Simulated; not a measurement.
## HfPI (model structure): what the settings do to the optical spectrum

Settings are changed, step by step, from a base run on HfPI (model structure). The structure is a model built here, which may or may not match a known phase. It was built so: All Br replaced by I and N replaced by P in the R-3m structure of HfBrN.

Program: an electronic-structure code. Level of theory: DFT, PBE, plane-wave PAW, default files, scalar-relativistic, independent-particle optical response without local fields. Results are calculated unless marked as measured.

This is a report of a sequence of runs, with most program output left out.

## (1) The structure

The structure is trigonal, space group R-3m (No. 166). Conventional cell: a = 4.092 Å, b = 4.092 Å, c = 34.282 Å, α = 90.00°, β = 90.00°, γ = 120.00°. Nearest to Hf lie 4 P at 2.41 to 2.43 Å and 3 I at 3.26 Å. Nearest to I lie 3 Hf at 3.26 Å. P has 4 Hf at 2.41 to 2.43 Å nearest. All Br replaced by I and N replaced by P in the R-3m structure of HfBrN. Farther neighbours and most contacts between anions are not listed.

Coordinates:

```cif
data_structure
_symmetry_space_group_name_H-M 'P 1'
_symmetry_Int_Tables_number 1
_cell_length_a 11.6689
_cell_length_b 11.6689
_cell_length_c 11.6689
_cell_angle_alpha 20.197
_cell_angle_beta 20.197
_cell_angle_gamma 20.197
_cell_volume 165.71
loop_
_atom_site_label
_atom_site_type_symbol
_atom_site_fract_x
_atom_site_fract_y
_atom_site_fract_z
_atom_site_occupancy
Hf1 Hf 0.79077 0.79077 0.79077 1
Hf2 Hf 0.20923 0.20923 0.20923 1
I3 I 0.60800 0.60800 0.60800 1
I4 I 0.39200 0.39200 0.39200 1
P5 P 0.86177 0.86177 0.86177 1
P6 P 0.13823 0.13823 0.13823 1
```

## (2) Relaxation

The structure was built or cut out here, so it is relaxed before any spectrum is computed.

This step: DFT, PBE, plane-wave PAW, default files, scalar-relativistic, relaxation.

Contents of input.yaml:

```yaml
crystal:
  lattice:
    - [2.04600265, 1.18126018, 11.42718654]
    - [-2.04600265, 1.18126018, 11.42718654]
    - [0.0, -2.36252036, 11.42718654]
  atoms:
    - { symbol: Hf, position: [0.79076912, 0.79076912, 0.79076912] }
    - { symbol: Hf, position: [0.20923088, 0.20923088, 0.20923088] }
    - { symbol: I, position: [0.60799852, 0.60799852, 0.60799852] }
    - { symbol: I, position: [0.39200148, 0.39200148, 0.39200148] }
    - { symbol: P, position: [0.86176824, 0.86176824, 0.86176824] }
    - { symbol: P, position: [0.13823176, 0.13823176, 0.13823176] }
kpoints:
  mp_grid: { grid: [6, 6, 6] }
scf:
  occupations: { method: fermi_dirac, width: 0.05 }
hamiltonian:
  xc: pbe
  pseudopotentials: { kind: paw }
output:
  forces: true
  stress: true
relax:
  f_tol: 0.02
  max_steps: 50
  cell: {}
```

Command:

```console
$ dft run input.yaml --threads 2 --pin off --max-ram 5120MiB --backend cpu --events-out ev --progress --plain --runs-dir out
```

Wall time 54 s (2 threads of Arm Neoverse V2, shared host); peak memory 0.64 GiB.

Relaxation path:

```
step  energy less that of the first step (eV)  largest force component (eV/Å)  pressure (GPa)  volume (Å³)
   1                                   0.0000                          3.0653            9.79       165.71
   2                                  -1.0391                          0.2011            0.30       182.53
   3                                  -1.0527                          0.1092            0.02       182.10
   4                                  -1.0688                          0.0765           -0.41       180.15
   5                                  -1.0723                          0.0431           -0.21       181.54
   6                                  -1.0742                          0.0151           -0.03       182.60
  7*                                  -1.0773                          0.0151           -0.03       182.60
```

Relaxation steps marked * repeat the geometry before them on a plane-wave basis chosen anew for their cell, so energy and pressure can jump there.

The run keeps the 12 symmetry operations that it works with, so distortions that break them were not tested.

```
conventional cell, symmetrised  before   after   change
                         a (Å)   4.092   4.202   +2.7 %
                         b (Å)   4.092   4.202   +2.7 %
                         c (Å)  34.282  35.821   +4.5 %
              volume (Å³/atom)   27.62   30.43  +10.2 %
```

The atoms that moved most (Å, as changes of fractional coordinates times the final cell):

```
atom     dx     dy      dz  length
 Hf1  0.000  0.000  -0.206   0.206
 Hf2  0.000  0.000   0.206   0.206
  I3  0.000  0.000  -0.108   0.108
  I4  0.000  0.000   0.108   0.108
  P6  0.000  0.000   0.095   0.095
  P5  0.000  0.000  -0.095   0.095
```

Final coordinates:

```xyz
6
Lattice="2.1011 1.2131 11.9402 -2.1011 1.2131 11.9402 0.0000 -2.4262 11.9402" Properties=species:S:1:pos:R:3 pbc="T T T"
Hf    0.0000    0.0000   28.1197
Hf    0.0000    0.0000    7.7008
I     0.0000    0.0000   21.6705
I     0.0000    0.0000   14.1500
P     0.0000    0.0000   30.7742
P     0.0000    0.0000    5.0463
```

The relaxation ends with a largest force component of 0.015 eV/Å and a pressure of -0.03 GPa.

## (3) Spectrum

With the density converged, the vertical transitions are summed over the zone.

This step: DFT, PBE, plane-wave PAW, default files, scalar-relativistic, independent-particle optical response without local fields.

Contents of input.yaml:

```yaml
crystal:
  lattice:
    - [2.1011338118, 1.2130901719, 11.9401764328]
    - [-2.1011338118, 1.2130901719, 11.9401764328]
    - [0.0, -2.4261803437, 11.9401764328]
  atoms:
    - { symbol: Hf, position: [0.7850173608, 0.7850173608, 0.7850173608] }
    - { symbol: Hf, position: [0.2149826392, 0.2149826392, 0.2149826392] }
    - { symbol: I, position: [0.6049754924, 0.6049754924, 0.6049754924] }
    - { symbol: I, position: [0.3950245076, 0.3950245076, 0.3950245076] }
    - { symbol: P, position: [0.8591219074, 0.8591219074, 0.8591219074] }
    - { symbol: P, position: [0.1408780926, 0.1408780926, 0.1408780926] }
kpoints:
  mp_grid: { grid: [6, 6, 6] }
scf:
  occupations: { method: fixed }
hamiltonian:
  xc: pbe
  pseudopotentials: { kind: paw }
output:
  optics:
    e_range: [0, 40]
    de: 0.05
    sigma: 0.2
    nscf_kmesh: { grid: [7, 7, 7] }
    bands: auto
```

It took 8.3 min on 2 threads; peak memory 3.4 GiB.

Read-outs, printed or worked out from the files:

* electronic dielectric constant ε∞, mean over x, y and z (by symmetry where fewer were run): 10.94
* absorption onset, first axis (α over 10⁴ cm⁻¹, or the direct gap if that lies higher): 1.140 eV
* main peak of Im epsilon, first axis: 2.377 eV
* centre of weight of the strongest loss peak in the window: 17.29 eV
* photocurrent from vertical transitions in a film 500 nm thick on a perfect mirror (two passes), AM1.5G, no front reflection, all carriers collected: 42.90 mA/cm²
* least direct gap on the mesh: 1.140 eV
* bands summed: 214
* spectra valid up to: 44.25 eV
* program's estimate of the k-sum error in Im epsilon: 0.13 %
* electrons in the f-sum: 71.41

The Im ε has structure finer than the step of the table below, so its rows give means over 1 eV, whole bins alone (the curve runs from 0 to 40 eV). Peaks (eV: height): E ∥ x or y 2.4: 22.3, 6.1: 8.76; E ∥ z 2.6: 9.10, 4.4: 14.3, 6.4: 11.3, 9.5: 3.47.

Im ε against photon energy; means over each step:

```
photon energy (eV)  E ∥ x or y   E ∥ z
                 1        2.01   0.159
                 2        11.1    3.55
                 3        8.76    6.67
                 4        7.74    9.11
                 5        7.16   10.00
                 6        7.48    7.78
                 7        5.23    7.55
                 8        3.82    2.35
                 9        3.36    3.08
                10        3.03    2.75
                11        2.11    2.25
                12        1.47    1.64
                13        1.00   0.930
                14       0.823   0.779
                15       0.569   0.597
                16       0.466   0.529
                17       0.334   0.343
                18       0.271   0.244
                19       0.231   0.194
                20       0.183   0.159
                21       0.158   0.133
                22       0.136   0.112
                23       0.115  0.0871
                24       0.114  0.0901
                25       0.109  0.0909
                26      0.0962   0.100
                27      0.0886  0.0975
                28      0.0710  0.0824
                29      0.0614  0.0613
                30      0.0538  0.0527
                31      0.0496  0.0473
                32       0.420   0.285
                33       0.984    1.08
                34       0.443   0.620
                35       0.669   0.758
                36       0.247   0.185
                37       0.187   0.121
                38       0.193   0.177
                39       0.144   0.174
```

## (4) Norm-conserving files

Norm-conserving potentials need a higher cutoff and treat the core region otherwise than PAW, so they check the potentials.

This step: DFT, PBE, plane waves, norm-conserving files, scalar-relativistic, independent-particle optical response without local fields.

Edit input.yaml of step 3 so:

```diff
@@ -18,3 +18,3 @@
   xc: pbe
-  pseudopotentials: { kind: paw }
+  pseudopotentials: { kind: nc }
 output:
```

Run time: 7 min. Hardware: 2 threads; peak memory 3.3 GiB; 13 min of CPU time.

Read-outs, printed or worked out from the files:

* electronic dielectric constant ε∞, mean over x, y and z (by symmetry where fewer were run): 10.83
* absorption onset, first axis (α over 10⁴ cm⁻¹, or the direct gap if that lies higher): 1.155 eV
* main peak of Im epsilon, first axis: 2.386 eV
* centre of weight of the strongest loss peak in the window: 17.36 eV
* photocurrent from vertical transitions in a film 500 nm thick on a perfect mirror (two passes), AM1.5G, no front reflection, all carriers collected: 42.16 mA/cm²
* least direct gap on the mesh: 1.155 eV
* bands summed: 120
* spectra valid up to: 29.62 eV
* program's estimate of the k-sum error in Im epsilon: 0.16 %
* electrons in the f-sum: 46.83

The runs together, line E ∥ x or y. Im ε, E ∥ x or y against photon energy; read off at these points:

```
photon energy (eV)  base run  norm-conserving files
               0.0         0                      0
               1.0     0.853                  0.718
               2.0      7.60                   7.21
               2.4      22.3                   22.1
               3.0      6.25                   6.26
               3.7      8.37                   8.39
               4.0      7.40                   7.53
               5.0      7.41                   7.44
               6.0      8.23                   8.29
               7.0      4.79                   4.83
               8.0      3.83                   3.85
               9.0      3.29                   3.32
              10.0      2.89                   2.95
              11.0      2.20                   2.26
              12.0      1.45                   1.49
              13.0     0.996                   1.04
              14.0     0.801                  0.665
              15.0     0.531                  0.486
              16.0     0.480                  0.352
              17.0     0.322                  0.288
              18.0     0.268                  0.261
              19.0     0.230                  0.214
              20.0     0.179                  0.164
              21.0     0.156                  0.142
              22.0     0.135                  0.116
              23.0     0.115                  0.104
              24.0     0.118                  0.105
              25.0     0.109                  0.101
              26.0    0.0963                 0.0884
              27.0    0.0916                      -
              28.0    0.0695                      -
              29.0    0.0612                      -
              30.0    0.0531                      -
              31.0    0.0487                      -
              32.0     0.395                      -
              33.0      1.22                      -
              34.0     0.393                      -
              35.0     0.681                      -
              36.0     0.211                      -
              37.0     0.214                      -
              38.0     0.227                      -
              39.0     0.151                      -
              40.0     0.180                      -
```

ε∞ goes from 10.9 to 10.8, the least direct gap goes from 1.14 to 1.16 eV, the onset goes from 1.14 to 1.16 eV and the main peak goes from 2.38 to 2.39 eV, at about the same cost.

## (5) Scissors of 0.5 eV

The gap is opened by hand; the transitions move up and the static response falls.

This step: DFT, PBE, plane-wave PAW, default files, scalar-relativistic, independent-particle optical response without local fields.

Edit input.yaml of step 4 so:

```diff
@@ -18,3 +18,3 @@
   xc: pbe
-  pseudopotentials: { kind: nc }
+  pseudopotentials: { kind: paw }
 output:
@@ -24,2 +24,3 @@
     sigma: 0.2
+    scissors: 0.5
     nscf_kmesh: { grid: [7, 7, 7] }
```

Elapsed: 8 min, on 2 threads; peak memory 3.4 GiB.

Numbers from this step:

* electronic dielectric constant ε∞, mean over x, y and z (by symmetry where fewer were run): 9.597
* absorption onset, first axis (α over 10⁴ cm⁻¹, or the direct gap if that lies higher): 1.640 eV
* main peak of Im epsilon, first axis: 2.877 eV
* centre of weight of the strongest loss peak in the window: 18.05 eV
* photocurrent from vertical transitions in a film 500 nm thick on a perfect mirror (two passes), AM1.5G, no front reflection, all carriers collected: 24.37 mA/cm²
* least direct gap on the mesh: 1.640 eV
* bands summed: 214
* spectra valid up to: 44.75 eV
* program's estimate of the k-sum error in Im epsilon: 0.13 %
* electrons in the f-sum: 71.41

The Im ε, E ∥ x or y has structure finer than the step of the table below, so its rows give means over 2 eV, whole bins alone (the curve runs from 0 to 40 eV). Peaks (eV: height): base run 2.4: 22.3, 6.1: 8.76; scissors of 0.5 eV 2.9: 22.3, 6.6: 8.76.

The runs together, line E ∥ x or y. The Im ε, E ∥ x or y by photon energy; means over each step:

```
photon energy (eV)  base run  scissors of 0.5 eV
                 2      9.36                6.58
                 4      7.37                8.25
                 6      6.73                7.32
                 8      3.91                4.53
                10      3.00                3.19
                12      1.53                1.79
                14     0.811               0.913
                16     0.450               0.517
                18     0.269               0.303
                20     0.188               0.207
                22     0.136               0.147
                24     0.112               0.114
                26    0.0973               0.102
                28    0.0729              0.0798
                30    0.0539              0.0576
                32     0.488               0.235
                34     0.649               0.714
                36     0.306               0.458
                38     0.178               0.190
```

ε∞ goes from 10.9 to 9.60, the least direct gap goes from 1.14 to 1.64 eV, the onset goes from 1.14 to 1.64 eV and the main peak goes from 2.38 to 2.88 eV, at about the same cost.

## (6) Functional PBEsol

The cell stays as it is, so only the potential changes with the functional.

This step: DFT, PBEsol, plane-wave PAW, default files, scalar-relativistic, independent-particle optical response without local fields.

Edit input.yaml of step 5 so:

```diff
@@ -17,3 +17,3 @@
 hamiltonian:
-  xc: pbe
+  xc: pbesol
   pseudopotentials: { kind: paw }
@@ -24,3 +24,2 @@
     sigma: 0.2
-    scissors: 0.5
     nscf_kmesh: { grid: [7, 7, 7] }
```

Run time: 7.9 min. Hardware: 2 threads; peak memory 3.3 GiB.

Read-outs, printed or worked out from the files:

* electronic dielectric constant ε∞, mean over x, y and z (by symmetry where fewer were run): 11.38
* absorption onset, first axis (α over 10⁴ cm⁻¹, or the direct gap if that lies higher): 1.099 eV
* main peak of Im epsilon, first axis: 2.322 eV
* centre of weight of the strongest loss peak in the window: 17.23 eV
* photocurrent from vertical transitions in a film 500 nm thick on a perfect mirror (two passes), AM1.5G, no front reflection, all carriers collected: 44.22 mA/cm²
* least direct gap on the mesh: 1.099 eV
* spectra valid up to: 44.22 eV
* program's estimate of the k-sum error in Im epsilon: 0.14 %

The Im ε, E ∥ x or y has structure finer than the step of the table below, so its rows give means over 2 eV, whole bins alone (the curve runs from 0 to 40 eV). Peaks (eV: height): base run 2.4: 22.3, 6.1: 8.76; functional PBEsol 2.3: 23.4.

The runs together, line E ∥ x or y. The Im ε, E ∥ x or y by photon energy; means over each step:

```
photon energy (eV)  base run  functional PBEsol
                 2      9.36               9.91
                 4      7.37               7.50
                 6      6.73               6.79
                 8      3.91               3.91
                10      3.00               2.93
                12      1.53               1.48
                14     0.811              0.795
                16     0.450              0.443
                18     0.269              0.270
                20     0.188              0.188
                22     0.136              0.136
                24     0.112              0.113
                26    0.0973             0.0979
                28    0.0729             0.0729
                30    0.0539             0.0544
                32     0.488              0.538
                34     0.649              0.620
                36     0.306              0.288
                38     0.178              0.176
```

ε∞ goes from 10.9 to 11.4, the least direct gap goes from 1.14 to 1.10 eV, the onset goes from 1.14 to 1.10 eV and the main peak goes from 2.38 to 2.32 eV, at about the same cost.

## (7) The ladder

Times are for 2 threads of Arm Neoverse V2, shared host. The series side by side:

```
no.                    run  electronic dielectric constant ε∞, mean over x, y and z (by symmetry where fewer were run)  absorption onset, first axis (α over 10⁴ cm⁻¹, or the direct gap if that lies higher) (eV)  main peak of Im epsilon, first axis (eV)     time  memory (GiB)
  1               spectrum                                                                                       10.94                                                                                       1.140                                     2.377  8.3 min           3.4
  2  norm-conserving files                                                                                       10.83                                                                                       1.155                                     2.386    7 min           3.3
  3     scissors of 0.5 eV                                                                                       9.597                                                                                       1.640                                     2.877    8 min           3.4
  4      functional PBEsol                                                                                       11.38                                                                                       1.099                                     2.322  7.9 min           3.3
```

## (8) What came out

```json
{
  "electronic dielectric constant ε∞, mean over x, y and z (by symmetry where fewer were run) (independent particles)": "10.9",
  "absorption onset, first axis (α over 10⁴ cm⁻¹, or the direct gap if that lies higher)": "1.14 eV",
  "main peak of Im epsilon, first axis": "2.38 eV",
  "centre of weight of the strongest loss peak in the window, first axis": "17.3 eV",
  "photocurrent from vertical transitions in a film 500 nm thick on a perfect mirror (two passes), AM1.5G, no front reflection, all carriers collected": "42.9 mA/cm²"
}
```

**Reading.** ε∞ moves most in “scissors of 0.5 eV” (-12 %), “functional PBEsol” (+4 %) and “norm-conserving files” (-1 %). Lines 0.2 eV wide carry a tail of absorption under the direct gap, past the threshold already at 0.99 eV. Across the runs of step 7 the electronic dielectric constant ε∞, mean over x, y and z (by symmetry where fewer were run) runs from 9.60 (scissors of 0.5 eV) to 11.4 (functional PBEsol). Excitons and phonon-assisted transitions are missing, and so are local fields; PBE gaps are as a rule too small, which pulls the onset down and ε∞ up. In the base run ε includes the program's bounded estimate of what the bands above those summed add. Spin-orbit coupling is left out although heavy atoms are present. The cell grew by 10 % in the relaxation, which can come from the guessed start or, where layers or molecules are weakly bound, from the missing dispersion term; a larger cell lowers ε.

[Logs are printed without paths, hosts, clocks, repeated set-up lines and the standing remarks that a program may print on its own settings, such as how far it seeks lower states.]

[Hosts, paths, dates, database ids (printed as entryN), source tags and the programs' standing remarks are cut or masked in the printed files.]
